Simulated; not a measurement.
**NaCrO2 (R-3m): phonons up a ladder of methods**

Which level is worth its cost for the vibrations of NaCrO2 (R-3m)?

Method: DFT PBEsol, scalar-relativistic, plane waves, PAW; PAW set soft_1, in the first sound run; inputs show where later runs differ.

### Step 1. The structure

It takes space group R-3m (No. 166, trigonal). Conventional cell: a = 2.991 Å, b = 2.991 Å, c = 15.762 Å, α = 90.00°, β = 90.00°, γ = 120.00°. Nearest to Na lie 6 O at 2.34 Å. Cr has 6 O at 2.02 Å nearest. Nearest to O lie 3 Cr at 2.02 Å and 3 Na at 2.34 Å. Farther neighbours and most contacts between anions are not listed.

### Step 2. A magnetic order at the starting cell, 4 atoms

Phonons depend on the magnetic state, so simple orders are compared first, at the starting cell. This run starts ferromagnetic.

Input file input.yaml:

```yaml
crystal:
  lattice:
    - [1.4954021916, 0.8633708578, 5.2541103959]
    - [-1.4954021916, 0.8633708578, 5.2541103959]
    - [0.0, -1.7267417157, 5.2541103959]
  atoms:
    - { symbol: Na, position: [0.5, 0.5, 0.5] }
    - { symbol: Cr, position: [0.0, 0.0, 0.0], spin: 3.0 }
    - { symbol: O, position: [0.26719628, 0.26719628, 0.26719628] }
    - { symbol: O, position: [0.73280372, 0.73280372, 0.73280372] }
kpoints:
  mp_grid: { grid: [12, 12, 12] }
hamiltonian:
  xc: pbesol
  pseudopotentials: { kind: paw, paw: { folder: soft_1 }, xc_functional: pbe }
scf:
  occupations: { method: gaussian, width: 0.05 }
  max_iter: 100
output:
  forces: true
  stress: true
  eigenvalues: true
  populations: true
magnetization:
  spin_polarized: true
```

Started as:

```console
$ dft run input.yaml --threads 8 --pin off --max-ram 16384MiB --backend cpu --events-out ev --progress --plain --runs-dir out
```

Numbers of over 12 decimals in the logs are rounded to 6 here.

The program printed:

```text
[...]
k-point 188 ↓: bands = [... 14 lower, 7.9954, 7.9954, 12.3412, 12.3412, 13.0714, 14.5428, 14.5428, 15.6282, ... 1 higher]
--- Löwdin populations: 4 sites ---
  site symbol       q [e]    m [muB]
     0     Na      8.2627     0.0167
     1     Cr     12.9077     2.8791
     2      O      6.8392     0.0364
     3      O      6.8392     0.0364
  spilling = 0.004319 (of n_electrons = 35.000000)
[key lines of the parts left out:]
SCF converged after 10 iterations
Magnetization: 3.0000 μB (19.0000 up, 16.0000 down)
Free energy (F): -5949.296808 eV
Fermi energy:    11.129327 eV
P = ⅓ Tr σ = -1.9009 GPa (-19.009 kbar)
```

Elapsed: 6.1 s, on 8 threads of Intel Xeon at 2.70GHz, shared host; peak memory 0.62 GiB; 32 s of CPU time.

Numbers from this step:

```
magnetization          : 3.000 μB
absolute magnetization : 3.053 μB
site moments           : 2.59e-4, 2.420, 0.02079, 0.02079 μB
pressure               : -1.901 GPa
gap on the k-mesh      : 1.192 eV
volume per atom        : 10.18 Å³
gap by spin            : 1.501, 3.661 eV
direct gap on mesh     : 1.393 eV
```

At this level the gap is 1.19 eV on the k-mesh of the self-consistent run, which can miss the band edges. The cell carries a net spin moment of 3.00 μB and an absolute one of 3.05 μB.

### Step 3. A magnetic order at the starting cell, 8 atoms

Phonons depend on the magnetic state, so simple orders are compared first, at the starting cell. This run starts antiferromagnetic, q = (0.5, 0.5, 0.5).

System of this step: NaCrO2 (R-3m). It takes space group R-3m (No. 166, trigonal). The conventional cell has a = 2.991 Å, b = 2.991 Å, c = 15.762 Å, α = 90.00°, β = 90.00°, γ = 120.00°. Nearest to Na lie 6 O at 2.34 Å. Nearest to Cr lie 6 O at 2.02 Å. O has 3 Cr at 2.02 Å and 3 Na at 2.34 Å nearest. Farther neighbours and most contacts between anions are not listed.

input.yaml, the sections that differ from step 2:

```yaml
crystal:
  lattice:
    - [1.4954021916, 2.5901125735, 0.0]
    - [-1.4954021916, 2.5901125735, 0.0]
    - [0.0, 1.7267417156, 10.5082207918]
  atoms:
    - { symbol: Na, position: [0.75, 0.75, 0.75] }
    - { symbol: Na, position: [0.25, 0.25, 0.25] }
    - { symbol: Cr, position: [0.0, 0.0, 0.0], spin: 3.0 }
    - { symbol: Cr, position: [0.5, 0.5, 0.5], spin: -3.0 }
    - { symbol: O, position: [0.86640186, 0.86640186, 0.40079442] }
    - { symbol: O, position: [0.36640186, 0.36640186, 0.90079442] }
    - { symbol: O, position: [0.63359814, 0.63359814, 0.09920558] }
    - { symbol: O, position: [0.13359814, 0.13359814, 0.59920558] }
# kpoints, hamiltonian, scf, output, magnetization: as in step 2
```

The program printed:

```text
[...]
Crystal: 8 atoms, lattice volume = 81.402 Å³
Basis set: ecut = 420 eV, 1559 PW (Γ), exchange–correlation on 40×40×144 points (8 copies of the dense FFT grid, shifted against one another)
Bands: 46, of which v1, the nominal top of the filled ones, is band 35 counted from 1 (34 counted from 0)
Symmetry: 12 space group operations
[...]
--- Löwdin populations: 8 sites ---
  site symbol       q [e]    m [muB]
     0     Na      8.2626     0.0000
     1     Na      8.2626     0.0000
     2     Cr     12.9079     2.8769
     3     Cr     12.9079    -2.8769
     4      O      6.8391    -0.0363
     5      O      6.8391     0.0363
     6      O      6.8391     0.0363
     7      O      6.8391    -0.0363
  spilling = 0.004319 (of n_electrons = 70.000000)
[key lines of the parts left out:]
SCF converged after 11 iterations
Magnetization: 0.0000 μB (35.0000 up, 35.0000 down)
Free energy (F): -11898.594004 eV
Fermi energy:    11.158453 eV
P = ⅓ Tr σ = -1.9239 GPa (-19.239 kbar)
```

Elapsed: 16 s, on 8 threads; peak memory 1.2 GiB.

At this level the gap is 1.38 eV on the k-mesh of the self-consistent run, which can miss the band edges. The cell carries a net spin moment of 0.00 μB and an absolute one of 6.09 μB, so the moments cancel.

### Step 4. A magnetic order at the starting cell, 8 atoms (run 2)

Phonons depend on the magnetic state, so simple orders are compared first, at the starting cell. This run starts antiferromagnetic, q = (0, 0, 0.5).

input.yaml, the sections that differ from step 3:

```yaml
crystal:
  lattice:
    - [2.9908043832, 0.0, 0.0]
    - [0.0, 5.180225147, 0.0]
    - [1.4954021916, 0.8633708578, 5.2541103959]
  atoms:
    - { symbol: Na, position: [0.25, 0.75, 0.5] }
    - { symbol: Na, position: [0.75, 0.25, 0.5] }
    - { symbol: Cr, position: [0.0, 0.0, 0.0], spin: 3.0 }
    - { symbol: Cr, position: [0.5, 0.5, 0.0], spin: -3.0 }
    - { symbol: O, position: [0.59920558, 0.86640186, 0.80158884] }
    - { symbol: O, position: [0.09920558, 0.36640186, 0.80158884] }
    - { symbol: O, position: [0.90079442, 0.63359814, 0.19841116] }
    - { symbol: O, position: [0.40079442, 0.13359814, 0.19841116] }
kpoints:
  mp_grid: { grid: [10, 6, 10] }
# hamiltonian, scf, output, magnetization: as in step 3
```

The program printed:

```text
[...]
Crystal: 8 atoms, lattice volume = 81.402 Å³
Basis set: ecut = 420 eV, 1583 PW (Γ), exchange–correlation on 40×72×80 points (8 copies of the dense FFT grid, shifted against one another)
Bands: 46, of which v1, the nominal top of the filled ones, is band 35 counted from 1 (34 counted from 0)
Symmetry: 4 space group operations
[...]
--- Löwdin populations: 8 sites ---
  site symbol       q [e]    m [muB]
     0     Na      8.2628     0.0000
     1     Na      8.2628     0.0000
     2     Cr     12.9165     2.7453
     3     Cr     12.9165    -2.7453
     4      O      6.8349     0.0112
     5      O      6.8349    -0.0112
     6      O      6.8349    -0.0112
     7      O      6.8349     0.0112
  spilling = 0.004312 (of n_electrons = 70.000000)
[key lines of the parts left out:]
SCF converged after 11 iterations
Magnetization: 0.0000 μB (35.0000 up, 35.0000 down)
Free energy (F): -11898.696460 eV
Fermi energy:    11.217782 eV
P = ⅓ Tr σ = -3.2512 GPa (-32.512 kbar)
```

Elapsed: 15 s, on 8 threads; peak memory 1.1 GiB.

The cell carries a net spin moment of 0.00 μB and an absolute one of 5.95 μB, so the moments cancel.

### Step 5. A magnetic order at the starting cell, 8 atoms (run 3)

Phonons depend on the magnetic state, so simple orders are compared first, at the starting cell. This run starts antiferromagnetic, q = (0.5, 0.5, 0).

input.yaml, the sections that differ from step 4:

```yaml
crystal:
  lattice:
    - [2.9908043832, 0.0, 0.0]
    - [0.0, 5.180225147, 0.0]
    - [0.0, -1.7267417157, 5.2541103959]
  atoms:
    - { symbol: Na, position: [0.0, 0.5, 0.5] }
    - { symbol: Na, position: [0.5, 0.0, 0.5] }
    - { symbol: Cr, position: [0.0, 0.0, 0.0], spin: 3.0 }
    - { symbol: Cr, position: [0.5, 0.5, 0.0], spin: -3.0 }
    - { symbol: O, position: [0.0, 0.26719628, 0.80158884] }
    - { symbol: O, position: [0.5, 0.76719628, 0.80158884] }
    - { symbol: O, position: [0.0, 0.73280372, 0.19841116] }
    - { symbol: O, position: [0.5, 0.23280372, 0.19841116] }
kpoints:
  mp_grid: { grid: [10, 6, 6] }
# hamiltonian, scf, output, magnetization: as in step 4
```

The program printed:

```text
[...]
Crystal: 8 atoms, lattice volume = 81.402 Å³
Basis set: ecut = 420 eV, 1601 PW (Γ), exchange–correlation on 40×72×80 points (8 copies of the dense FFT grid, shifted against one another)
Bands: 46, of which v1, the nominal top of the filled ones, is band 35 counted from 1 (34 counted from 0)
Symmetry: 4 space group operations
[...]
--- Löwdin populations: 8 sites ---
  site symbol       q [e]    m [muB]
     0     Na      8.2625    -0.0070
     1     Na      8.2625     0.0070
     2     Cr     12.9165     2.7456
     3     Cr     12.9165    -2.7456
     4      O      6.8350    -0.0113
     5      O      6.8350     0.0113
     6      O      6.8350    -0.0113
     7      O      6.8350     0.0113
  spilling = 0.004315 (of n_electrons = 70.000000)
[key lines of the parts left out:]
SCF converged after 11 iterations
Magnetization: 0.0000 μB (35.0000 up, 35.0000 down)
Free energy (F): -11898.695351 eV
Fermi energy:    11.266508 eV
P = ⅓ Tr σ = -3.2426 GPa (-32.426 kbar)
```

Wall time 11 s (8 threads); peak memory 0.94 GiB.

The cell carries a net spin moment of 0.00 μB and an absolute one of 5.95 μB, so the moments cancel.

### Step 6. The series together

Times are for 8 threads of Intel Xeon at 2.70GHz, shared host. The runs compared:

| no. | k-mesh | magnetization (μB) | absolute magnetization (μB) | pressure (GPa) | gap on the k-mesh (eV) | direct gap on mesh (eV) | time | memory (GiB) |
| --- | --- | --- | --- | --- | --- | --- | --- | --- |
| 1 | 12×12×12 | 3.000 | 3.053 | -1.901 | 1.192 | 1.393 | 6.1 s | 0.62 |
| 2 | 12×12×12 | 0 | 6.090 | -1.924 | 1.383 | 1.512 | 16 s | 1.2 |
| 3 | 10×6×10 | 0 | 5.950 | -3.251 | 1.558 | 1.558 | 15 s | 1.1 |
| 4 | 10×6×6 | 0 | 5.952 | -3.243 | 1.519 | 1.523 | 11 s | 0.94 |

### Step 7. The orders compared

An antiferromagnetic start is carried into the relaxation if it ends more than 3 meV per atom below the ferromagnetic start.

Numbers from this step:

```
start carried on : antiferromagnetic, q = (0, 0, 0.5)
```

Orders, by row:

```csv
starting order,atoms,energy from the first start (meV/atom),largest moment (μB),gap on mesh (eV),net moment of the cell (μB),order kept
ferromagnetic,4,0,2.42,1.19,3,yes
"antiferromagnetic, q = (0.5, 0.5, 0.5)",8,0,2.42,1.38,0,yes
"antiferromagnetic, q = (0, 0, 0.5)",8,-12.9,2.33,1.56,0,yes
"antiferromagnetic, q = (0.5, 0.5, 0)",8,-12.7,2.33,1.52,0,yes
```

The start carried on is the antiferromagnetic, q = (0, 0, 0.5) one.

[end of part 1 of 4]

[Logs are printed without paths, hosts, clocks, repeated set-up lines and the standing remarks that a program may print on its own settings, such as how far it seeks lower states.]

[Hosts, paths, dates, database ids (printed as entryN), source tags and the programs' standing remarks are cut or masked in the printed files.]
